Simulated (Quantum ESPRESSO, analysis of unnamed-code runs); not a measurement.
Records of electronic-structure calculations.

### MgO (Fm-3m):N_O (−1), modes by finite differences (Quantum ESPRESSO)

The cell holds 54 atoms: 27 Mg, 26 O and 1 N. Its edges and angles: a = 8.941 Å, b = 8.941 Å, c = 8.941 Å, α = 60.0°, β = 60.0°, γ = 60.0°. It derives from MgO. Nearest the centre at fractional (0.500, 0.500, 0.500): N28 at 0.01 Å, Mg35 at 2.05 Å, Mg51 at 2.05 Å, Mg47 at 2.05 Å, Mg33 at 2.06 Å, Mg29 at 2.06 Å, Mg45 at 2.06 Å, O34 at 3.01 Å. The cell carries charge −1.

```yaml
method: Quantum ESPRESSO plane-wave DFT, PBEsol, GBRV 1.5 PBEsol potentials; relaxation of all atoms of a defect supercell at fixed charge in a uniform background (and 2 further levels or steps)
program: Quantum ESPRESSO 7.5 and analysis of the unnamed code runs 0.2.0
settings_of_one_run: cutoff 612.256 eV, 224 bands, valence Mg: 10.0, O: 6.0, N: 5.0 e, potential kinds Mg: us, O: us, N: us
cost: 43 runs, 19 min in all on 4 MPI ranks of Arm Neoverse V2, shared host (the runs of this entry)
notes: The cell carries charge −1 in a uniform background. Limits: harmonic modes at zero temperature, one cell at the zone centre, and PBEsol’s own bond lengths, which move frequencies by a few per cent; hydrogen in a bridge or a short hydrogen bond is strongly anharmonic, and modes on the outer displaced atoms depend on the cut.
atoms_displaced: 7
highest_modes: 619 (3 modes), 485, 402 (3 modes), 383 (3 modes) cm⁻¹
highest_mode_lies_on: N28, share 0.87
```

The highest mode lies at 619 cm⁻¹, with a share of 0.87 on N28. In the relaxed cell the nearest neighbours of N28 are Mg35 at 2.05 Å, Mg33 at 2.05 Å and Mg29 at 2.05 Å.

[Logs are printed without paths, hosts, clocks, repeated set-up lines and the standing remarks that a program may print on its own settings, such as how far it seeks lower states.]

[Hosts, paths, dates, database ids (printed as entryN), source tags and the programs' standing remarks are cut or masked in the printed files.]
